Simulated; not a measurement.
## EuSi2Ni2: parallel and opposed starts

Aim: find out whether EuSi2Ni2 carries moments, and which collinear order costs least.

Main program and level: unnamed code; PBEsol with U = 6 eV on Eu f; plane-wave spin-polarised DFT, collinear, default PAW files, self-consistent single point.

**1. Set-up**

The structure is tetragonal, space group I4/mmm (No. 139). The conventional cell has a = 4.011 Å, b = 4.011 Å, c = 9.725 Å, α = 90.00°, β = 90.00°, γ = 90.00°. Eu has 10 Si at 3.12 to 3.57 Å and 8 Ni at 3.15 Å nearest. Nearest to Si lie 4 Ni at 2.30 Å and 1 Si at 2.59 Å and 5 Eu at 3.12 to 3.57 Å. Ni has 4 Si at 2.30 Å and 4 Ni at 2.84 Å and 4 Eu at 3.15 Å nearest. Farther neighbours are not listed.

**2. Start 1: ferro +++**

The first start has every moment pointing the same way.

input.yaml reads:

```yaml
crystal:
  lattice:
    - [-2.0057314757, 2.0057314757, 4.8622627072]
    - [2.0057314757, -2.0057314757, 4.8622627072]
    - [2.0057314757, 2.0057314757, -4.8622627072]
  atoms:
    - { symbol: Eu, position: [0.0, 0.0, 0.0], spin: 7.0 }
    - { symbol: Si, position: [0.63324581, 0.63324581, 0.0] }
    - { symbol: Si, position: [0.36675419, 0.36675419, 0.0] }
    - { symbol: Ni, position: [0.25, 0.75, 0.5], spin: 1.0 }
    - { symbol: Ni, position: [0.75, 0.25, 0.5], spin: 1.0 }
magnetization:
  spin_polarized: true
kpoints:
  mp_grid: { grid: [14, 14, 14] }
hamiltonian:
  xc: pbesol
  hubbard:
    sites: [{ species: Eu, l: f, u_eff: 6.0 }]
    projectors: ortho-atomic
scf:
  occupations: { method: fermi_dirac, width: 0.05 }
checkpoint:
  write: ground.run
  compress: false
  write_wavefunctions: false
  write_every: 100000
```

Command:

```console
$ dft run input.yaml --threads 4 --pin off --max-ram 8192MiB --backend cpu --events-out ev --progress --plain --runs-dir out
```

Numbers of over 12 decimals in the logs are rounded to 6 here.

The log of the run:

```text
Engine: dft, x86_64-unknown-linux-gnu
Pseudopotentials: kind: paw
Pseudopotential: Eu, paw, valence charge 17, recommended cutoff 420 eV (normal), Eu.paw
Pseudopotential: Si, paw, valence charge 4, recommended cutoff 420 eV (normal), Si.paw
Pseudopotential: Ni, paw, valence charge 18, recommended cutoff 420 eV (normal), Ni.paw
Functional definition: PBEsol
  exchange = pbesol_x
  correlation = pbesol_c
Crystal: 5 atoms, lattice volume = 78.243 Å³
Basis set: ecut = 420 eV, 1525 PW (Γ)
Bands: 44, of which v1, the nominal top of the filled ones, is band 31 counted from 1 (30 counted from 0)
Symmetry: 16 space group operations
Space group: I4/mmm (ITA 139), of the structure as read, at distance tolerance 4.3e-5 Å
Magnetic group: BNS 139.531 (UNI 1191), of the structure as read, at distance tolerance 4.3e-5 Å
k-points: 244 of 2744
Non-local potential: Eu, projectors of the file, l = 0: 3, l = 1: 2, l = 2: 2, l = 3: 3
Non-local potential: Si, projectors of the file, l = 0: 2, l = 1: 2, l = 2: 2
Non-local potential: Ni, projectors of the file, l = 0: 3, l = 1: 2, l = 2: 3, l = 3: 1
PAW form: soft (Blöchl's): semilocal exchange-correlation on the pseudo side does not see the compensation charge
PAW frozen core: Eu, regenerated for the run's functional, and the local potential with it (the file was generated under x = pbe(κ = 0.804, μ = 0.219515), c = pbe(β = 0.066725))
PAW frozen core: Si, regenerated for the run's functional, and the local potential with it (the file was generated under x = pbe(κ = 0.804, μ = 0.219515), c = pbe(β = 0.066725))
PAW frozen core: Ni, regenerated for the run's functional, and the local potential with it (the file was generated under x = pbe(κ = 0.804, μ = 0.219515), c = pbe(β = 0.066725))
PAW one-centre angular grid: Eu, 590 points (default); XC on 64 Gauss nodes
PAW one-centre angular grid: Si, 110 points (default); XC on 64 Gauss nodes
PAW one-centre angular grid: Ni, 590 points (default); XC on 64 Gauss nodes
Initial density: superposition of atomic densities (chi_scale 0.1, normalization cell)
Starting moments: Σ|m| = 2 μB on 2 of 5 sites
Initial wavefunctions: pseudopotential atomic-orbital guess
Functional: x = pbesol(κ = 0.804, μ = 0.123457), c = pbesol(β = 0.046)
SCF iter   1: F=—  HF=-21519.691078 eV  |F-HF|=—  |Δ(HF+E_count)|=         —  Δρ=9.29e-2 (↑3.63e-2 ↓9.29e-2)  dr2=6.34e0  dr2_m=2.30e0  M=7.347 μB ∫|m|=7.418 μB  β_m=0.30  ethr=3.10e-3  ⟨swp⟩=6.2  Hψ=86350  notcnv=0  defer=100
preconditioner: auto → Kerker (q_TF=auto, 2.617 Å⁻¹)  [metal: Δε(μ)=0.002 eV  Ē_g=10.885 eV  σ=0.050 eV  W_gap=0.01  n_scr=32 (ndim 8)  ℏωp=27.5 eV  f_vac=0.000  D(μ)=2.74/eV (n_scr^D=22)]
spin=Collinear: Kerker preconditioning applied to the charge; magnetization (m = ρ↑ − ρ↓) channel mixes plain (no charge-response kernel on spin).
SCF iter   2: F=—  HF=-21519.739605 eV  |F-HF|=—  |Δ(HF+E_count)|=   4.85e-2  Δρ=5.35e-2 (↑5.35e-2 ↓2.62e-2)  dr2=1.13e0  dr2_m=8.60e-1  M=7.604 μB ∫|m|=7.686 μB  β_m=0.36  ethr=3.10e-3  ⟨swp⟩=2.5  Hψ=40484  notcnv=0
SCF iter   3: F=—  HF=-21520.067912 eV  |F-HF|=—  |Δ(HF+E_count)|=   3.28e-1  Δρ=5.01e-2 (↑2.08e-2 ↓5.01e-2)  dr2=1.87e0  dr2_m=7.12e-1  M=7.395 μB ∫|m|=7.473 μB  β_m=0.40  ethr=1.86e-3  ⟨swp⟩=2.8  Hψ=40223  notcnv=0
SCF iter   4: F=—  HF=-21520.342550 eV  |F-HF|=—  |Δ(HF+E_count)|=   2.75e-1  Δρ=2.09e-2 (↑2.09e-2 ↓5.70e-3)  dr2=2.35e-1  dr2_m=9.74e-2  M=7.424 μB ∫|m|=7.497 μB  β_m=0.54  ethr=1.86e-3  ⟨swp⟩=2.9  Hψ=34900  notcnv=0  defer=1
SCF iter   5: F=—  HF=-21520.401075 eV  |F-HF|=—  |Δ(HF+E_count)|=   5.85e-2  Δρ=8.49e-3 (↑8.49e-3 ↓4.62e-3)  dr2=9.45e-2  dr2_m=7.20e-3  M=7.288 μB ∫|m|=7.349 μB  β_m=0.60  ethr=3.86e-4  ⟨swp⟩=4.1  Hψ=51650  notcnv=0  defer=1
SCF iter   6: F=—  HF=-21520.396505 eV  |F-HF|=—  |Δ(HF+E_count)|=   4.57e-3  Δρ=2.15e-3 (↑2.15e-3 ↓1.26e-3)  dr2=4.07e-3  dr2_m=1.24e-3  M=7.225 μB ∫|m|=7.277 μB  β_m=0.78  ethr=1.55e-4  ⟨swp⟩=2.5  Hψ=32102  notcnv=0
SCF iter   7: F=—  HF=-21520.423495 eV  |F-HF|=—  |Δ(HF+E_count)|=   2.70e-2  Δρ=3.88e-3 (↑3.88e-3 ↓2.26e-3)  dr2=1.54e-2  dr2_m=3.38e-3  M=7.188 μB ∫|m|=7.238 μB  β_m=0.78  ethr=6.67e-6  ⟨swp⟩=2.4  Hψ=37024  notcnv=0
SCF iter   8: F=—  HF=-21520.428422 eV  |F-HF|=—  |Δ(HF+E_count)|=   4.93e-3  Δρ=2.04e-3 (↑2.04e-3 ↓8.58e-4)  dr2=3.92e-3  dr2_m=9.95e-4  M=7.180 μB ∫|m|=7.229 μB  β_m=0.89  ethr=6.67e-6  ⟨swp⟩=2.7  Hψ=40810  notcnv=0  defer=1
SCF iter   9: F=—  HF=-21520.429519 eV  |F-HF|=—  |Δ(HF+E_count)|=   1.10e-3  Δρ=1.09e-3 (↑1.09e-3 ↓2.68e-4)  dr2=1.12e-3  dr2_m=2.31e-4  M=7.166 μB ∫|m|=7.215 μB  β_m=0.83  ethr=6.43e-6  ⟨swp⟩=2.5  Hψ=39076  notcnv=0
SCF iter  10: F=—  HF=-21520.429433 eV  |F-HF|=—  |Δ(HF+E_count)|=   8.53e-5  Δρ=4.97e-4 (↑4.97e-4 ↓3.87e-4)  dr2=4.15e-4  dr2_m=3.61e-5  M=7.163 μB ∫|m|=7.211 μB  β_m=0.92  ethr=1.83e-6  ⟨swp⟩=2.5  Hψ=37712  notcnv=0
[...]
Initial density: handed on by an earlier stage of this run
Starting moments: Σ|m| = 2 μB on 2 of 5 sites; this step starts from the density that it was given
[...]
iteration 1: the SCF starts in the orbital order of the open f shells that the search before it chose, by its bands or by converging an SCF in each of two, with that order's moments; no other order was found more than 0.2 meV higher (one found slightly lower counts as degenerate)
preconditioner: auto → Kerker (q_TF=auto, 2.617 Å⁻¹)  [metal: Δε(μ)=0.003 eV  Ē_g=10.597 eV  σ=0.050 eV  W_gap=0.02  n_scr=32 (ndim 8)  ℏωp=27.5 eV  f_vac=0.000  D(μ)=3.44/eV (n_scr^D=32)]
spin=Collinear: Kerker preconditioning applied to the charge; magnetization (m = ρ↑ − ρ↓) channel mixes plain (no charge-response kernel on spin).
[...]
Mixer restart at iter 2: flushing history
SCF iter   3: F=—  HF=-21520.430907 eV  |F-HF|=—  |Δ(HF+E_count)|=   1.44e-3  Δρ=1.68e-3 (↑1.66e-3 ↓1.68e-3)  dr2=5.37e-3  dr2_m=2.10e-5  M=7.160 μB ∫|m|=7.208 μB  β_m=0.26  ethr=3.26e-7  ⟨swp⟩=3.1  Hψ=52860  notcnv=0  defer=20
SCF iter   4: F=—  HF=-21520.430252 eV  |F-HF|=—  |Δ(HF+E_count)|=   6.55e-4  Δρ=5.35e-4 (↑5.35e-4 ↓3.58e-4)  dr2=1.45e-3  dr2_m=1.13e-5  M=7.161 μB ∫|m|=7.209 μB  β_m=0.31  ethr=3.26e-7  ⟨swp⟩=2.0  Hψ=39951  notcnv=0  defer=17
SCF iter   5: F=—  HF=-21520.430078 eV  |F-HF|=—  |Δ(HF+E_count)|=   1.74e-4  Δρ=2.07e-4 (↑2.07e-4 ↓1.99e-4)  dr2=4.60e-4  dr2_m=1.05e-7  M=7.160 μB ∫|m|=7.208 μB  β_m=0.54  ethr=3.26e-7  ⟨swp⟩=2.0  Hψ=35564  notcnv=0  defer=67
SCF iter   6: F=—  HF=-21520.429948 eV  |F-HF|=—  |Δ(HF+E_count)|=   1.31e-4  Δρ=1.41e-4 (↑1.41e-4 ↓1.41e-4)  dr2=3.82e-5  dr2_m=2.34e-6  M=7.158 μB ∫|m|=7.206 μB  β_m=0.77  ethr=3.26e-7  ⟨swp⟩=2.0  Hψ=33865  notcnv=0  defer=78
SCF iter   7: F=—  HF=-21520.429965 eV  |F-HF|=—  |Δ(HF+E_count)|=   1.75e-5  Δρ=9.70e-5 (↑9.70e-5 ↓7.19e-5)  dr2=1.75e-5  dr2_m=5.18e-7  M=7.156 μB ∫|m|=7.205 μB  β_m=0.89  ethr=6.27e-8  ⟨swp⟩=2.1  Hψ=29569  notcnv=0  defer=74
SCF iter   8: F=—  HF=-21520.429968 eV  |F-HF|=—  |Δ(HF+E_count)|=   2.57e-6  Δρ=5.99e-5 (↑5.99e-5 ↓5.09e-5)  dr2=7.06e-6  dr2_m=8.75e-8  M=7.156 μB ∫|m|=7.204 μB  β_m=0.79  ethr=2.87e-8  ⟨swp⟩=1.5  Hψ=23048  notcnv=0  defer=70
SCF iter   9: F=—  HF=-21520.429967 eV  |F-HF|=—  |Δ(HF+E_count)|=   3.11e-7  Δρ=7.50e-6 (↑7.50e-6 ↓6.55e-6)  dr2=1.09e-7  dr2_m=1.24e-8  M=7.156 μB ∫|m|=7.204 μB  β_m=0.90  ethr=1.16e-8  ⟨swp⟩=2.6  Hψ=32332  notcnv=0  defer=68
SCF iter  10: F=—  HF=-21520.429967 eV  |F-HF|=—  |Δ(HF+E_count)|=   3.26e-8  Δρ=4.89e-6 (↑4.89e-6 ↓3.43e-6)  dr2=4.64e-8  dr2_m=4.94e-10  M=7.156 μB ∫|m|=7.204 μB  β_m=0.95  ethr=1.78e-10  ⟨swp⟩=2.0  Hψ=33135  notcnv=0  defer=68
SCF iter  11: F=-21520.429967 eV  HF=-21520.429967 eV  |F-HF|=2.80e-9  |Δ(HF+E_count)|=   2.95e-9  Δρ=1.40e-6 (↑1.40e-6 ↓6.16e-7)  dr2=2.79e-9  dr2_m=1.94e-10  M=7.156 μB ∫|m|=7.204 μB  ethr=7.60e-11  ⟨swp⟩=1.5  Hψ=50266  notcnv=0
SCF 1 converged in 11 iterations: F = -21520.429967 eV  dr2 = 2.79e-9
  greatest PAW one-centre occupation: 1.001 electrons in one spin orbital (limit 2), on the Ni atom at site 4 (counted from 0), in its partial waves of l = 1
SCF converged after 22 iterations (11 of them in the search for the orbital order of the open f shells)
Magnetization: 7.1558 μB (34.0779 up, 26.9221 down)
Absolute magnetization: 7.2050 μB (∫|ρ↑−ρ↓|, with the PAW one-centre terms)
Spin contamination: 0.0586 ħ² per cell (⟨S²⟩ above its minimum at these occupations)
Per-site moments (μB) at R_I (Å): [(6.835028, 1.286371), (-0.00264039, 0.950725), (-0.00264039, 0.950725), (0.031143, 0.950725), (0.031143, 0.950725)]
Free energy (F): -21520.429967 eV
Harris-Foulkes:  -21520.429967 eV  (|F-HF|=2.80e-9)
Internal energy: -21520.401123 eV  (E = F + TS)
E sigma→0 (E₀):  -21520.415545 eV
Entropy (-TS):   -0.028844 eV (-5.769 meV/atom)
Fermi energy:    13.372791 eV
--- Per-component energies (eV) ---
  E_band       = -642.768681
  E_kinetic    = 1009.535724
  E_local      = -11127.803062  (includes V_loc(G=0)·N_el)
  E_nonlocal   = 1799.692873
  E_hartree    = 4747.977171
  E_xc         = -459.265483
  E_vxc        = -521.282622  (∫ρ·V_xc dr)
  E_hubbard    = 0.411130  (on-site DFT+U / exact-exchange correction)
  E_vhub       = -19.843207  (the Hubbard potential's part of the band-sum identity)
  E_paw        = -10476.595159  (= ΣΔE_a)
  E_vpaw       = -1279.028428  (= ΣTr[D̂ρ^β])
  E_aug_tail   = 0.001010  (compensation charges beyond the density's cutoff)
  E_ewald      = -7015.399858
  E_core_change = 1.044530  (= ΣΔE_core)
  E_smearing   = -0.028844  (= −TS)
  E_closure    = -0.000000  (closes the sum)
  Σ components = -21520.429967   (vs F -21520.429967, Δ=0.00e0)
Occupation matrices written to <dir>
```

Elapsed: 86 s, on 4 threads of Intel Xeon Platinum 8259CL at 2.50GHz (Skylake/Cascade Lake), shared host; peak memory 1.7 GiB.

In the SCF lines HF is the Harris–Foulkes energy and dr2 the Hartree energy of the density residual, in eV; the loop may stop once dr2 is under the threshold and the program's other checks hold. Hψ counts applications of the Hamiltonian.

Site moment by atom:

```csv
atom,site moment (μB)
Eu1,6.84
Si2,0.00
Si3,0.00
Ni4,0.03
Ni5,0.03
```

The run ends ferromagnetic, with moments up to 6.84 μB; some typed moments fell under 0.15 μB.

**3. Run 2 (ferri ++−)**

Now an order with opposed moments, at the same cutoff and smearing.

input.yaml, as its differences from that of step 2:

```diff
@@ -10,3 +10,3 @@
     - { symbol: Ni, position: [0.25, 0.75, 0.5], spin: 1.0 }
-    - { symbol: Ni, position: [0.75, 0.25, 0.5], spin: 1.0 }
+    - { symbol: Ni, position: [0.75, 0.25, 0.5], spin: -1.0 }
 magnetization:
```

The log of the run:

```text
[...]
Crystal: 5 atoms, lattice volume = 78.243 Å³
Basis set: ecut = 420 eV, 1525 PW (Γ)
Bands: 44, of which v1, the nominal top of the filled ones, is band 31 counted from 1 (30 counted from 0)
Symmetry: 8 space group operations
[...]
k-points: 244 of 2744 (time reversal used)
[...]
Starting moments: Σ|m| = 2 μB on 2 of 5 sites
[...]
SCF iter   1: F=—  HF=-21519.681109 eV  |F-HF|=—  |Δ(HF+E_count)|=         —  Δρ=7.31e-2 (↑7.31e-2 ↓7.09e-2)  dr2=6.44e0  dr2_m=2.43e0  M=6.842 μB ∫|m|=7.335 μB  β_m=0.30  ethr=3.10e-3  ⟨swp⟩=5.8  Hψ=85103  notcnv=0  defer=233
[...]
SCF iter  12: F=-21520.429967 eV  HF=-21520.429967 eV  |F-HF|=1.92e-8  |Δ(HF+E_count)|=   5.17e-9  Δρ=3.05e-6 (↑3.05e-6 ↓2.52e-6)  dr2=2.10e-8  dr2_m=2.00e-10  M=7.156 μB ∫|m|=7.204 μB  ethr=1.38e-10  ⟨swp⟩=2.0  Hψ=49464  notcnv=0
SCF 1 converged in 12 iterations: F = -21520.429967 eV  dr2 = 2.10e-8
[...]
SCF converged after 24 iterations (12 of them in the search for the orbital order of the open f shells)
Magnetization: 7.1558 μB (34.0779 up, 26.9221 down)
Absolute magnetization: 7.2050 μB (∫|ρ↑−ρ↓|, with the PAW one-centre terms)
[...]
Per-site moments (μB) at R_I (Å): [(6.835030, 1.286371), (-0.00264048, 0.950725), (-0.00264048, 0.950725), (0.031143, 0.950725), (0.031144, 0.950725)]
Free energy (F): -21520.429967 eV
[...]
Internal energy: -21520.401123 eV  (E = F + TS)
E sigma→0 (E₀):  -21520.415545 eV
Entropy (-TS):   -0.028844 eV (-5.769 meV/atom)
Fermi energy:    13.372806 eV
[...]
Occupation matrices written to <dir>
```

Wall time 2.3 min (4 threads); peak memory 1.8 GiB; 8.7 min of CPU time.

Site moment by atom:

```csv
atom,site moment (μB)
Eu1,6.84
Si2,0.00
Si3,0.00
Ni4,0.03
Ni5,0.03
```

The run ends ferromagnetic, with moments up to 6.84 μB; some typed moments fell under 0.15 μB.

**4. Run 3 (antiferro q=(0,1/2,0) +−+−+−)**

Wavevectors q are in fractions of the reciprocal vectors of the first cell as typed.

This order needs a doubled cell of 10 atoms.

input.yaml, the sections that differ from step 3:

```yaml
crystal:
  lattice:
    - [-2.0057314757, 2.0057314757, 4.8622627072]
    - [4.0114629514, -4.0114629514, 9.7245254144]
    - [2.0057314757, 2.0057314757, -4.8622627072]
  atoms:
    - { symbol: Eu, position: [0.0, 0.0, 0.0], spin: 7.0 }
    - { symbol: Eu, position: [0.0, 0.5, 0.0], spin: -7.0 }
    - { symbol: Si, position: [0.63324581, 0.316622905, 0.0] }
    - { symbol: Si, position: [0.63324581, 0.816622905, 0.0] }
    - { symbol: Si, position: [0.36675419, 0.183377095, 0.0] }
    - { symbol: Si, position: [0.36675419, 0.683377095, 0.0] }
    - { symbol: Ni, position: [0.25, 0.375, 0.5], spin: 1.0 }
    - { symbol: Ni, position: [0.25, 0.875, 0.5], spin: -1.0 }
    - { symbol: Ni, position: [0.75, 0.125, 0.5], spin: 1.0 }
    - { symbol: Ni, position: [0.75, 0.625, 0.5], spin: -1.0 }
kpoints:
  mp_grid: { grid: [14, 7, 14] }
# magnetization, hamiltonian, scf, checkpoint: as in step 3
```

The log of the run:

```text
Engine: dft, x86_64-unknown-linux-gnu
Pseudopotentials: kind: paw
Pseudopotential: Eu, paw, valence charge 17, recommended cutoff 420 eV (normal), Eu.paw
Pseudopotential: Si, paw, valence charge 4, recommended cutoff 420 eV (normal), Si.paw
Pseudopotential: Ni, paw, valence charge 18, recommended cutoff 420 eV (normal), Ni.paw
Functional definition: PBEsol
  exchange = pbesol_x
  correlation = pbesol_c
Crystal: 10 atoms, lattice volume = 156.485 Å³
Basis set: ecut = 420 eV, 3053 PW (Γ)
[...]
SCF iter   5: F=—  HF=-43040.790851 eV  |F-HF|=—  |Δ(HF+E_count)|=   1.12e-1  Δρ=9.90e-3 (↑9.90e-3 ↓9.90e-3)  dr2=4.36e-1  dr2_m=1.93e-2  M=0.000 μB ∫|m|=14.497 μB  β_m=0.59  ethr=3.96e-4  ⟨swp⟩=9.1  Hψ=170896  notcnv=0  defer=236
SCF iter   6: F=—  HF=-43040.858912 eV  |F-HF|=—  |Δ(HF+E_count)|=   6.81e-2  Δρ=1.89e-2 (↑1.89e-2 ↓1.88e-2)  dr2=1.70e0  dr2_m=6.56e-3  M=-0.000 μB ∫|m|=14.394 μB  β_m=0.42  ethr=3.58e-4  ⟨swp⟩=4.8  Hψ=117029  notcnv=0  defer=109  recentre
Error: SIGTERM received: cancelled by the caller after 6 completed SCF iterations
```

The job ended after 5 min (4 threads; peak memory 6.2 GiB).

Residual by cycle:

cycle, log10 residual and a bar from the least value:
```
        1        1.1 ##############################
        2        0.4 ###############
        3        0.6 ###################
        4       -0.3 #
        5       -0.4 
        6        0.2 ############
```

The run was cut off at its time limit.

After 6 cycles the residual stands at 1.7.

The program's message: “Error: SIGTERM received: cancelled by the caller after 6 completed SCF iterations”

(Continued in part 2 of 2.)

[Logs and program files are shortened in this print: banners, set-up blocks, solver, clock and traceback lines can be left out without a mark of their own.]

[Logs are printed without paths, hosts, clocks, repeated set-up lines and the standing remarks that a program may print on its own settings, such as how far it seeks lower states.]

[Hosts, paths, dates, database ids (printed as entryN), source tags and the programs' standing remarks are cut or masked in the printed files.]

[Where a cell is said to come from a database of computed structures, the database is the Materials Project.]
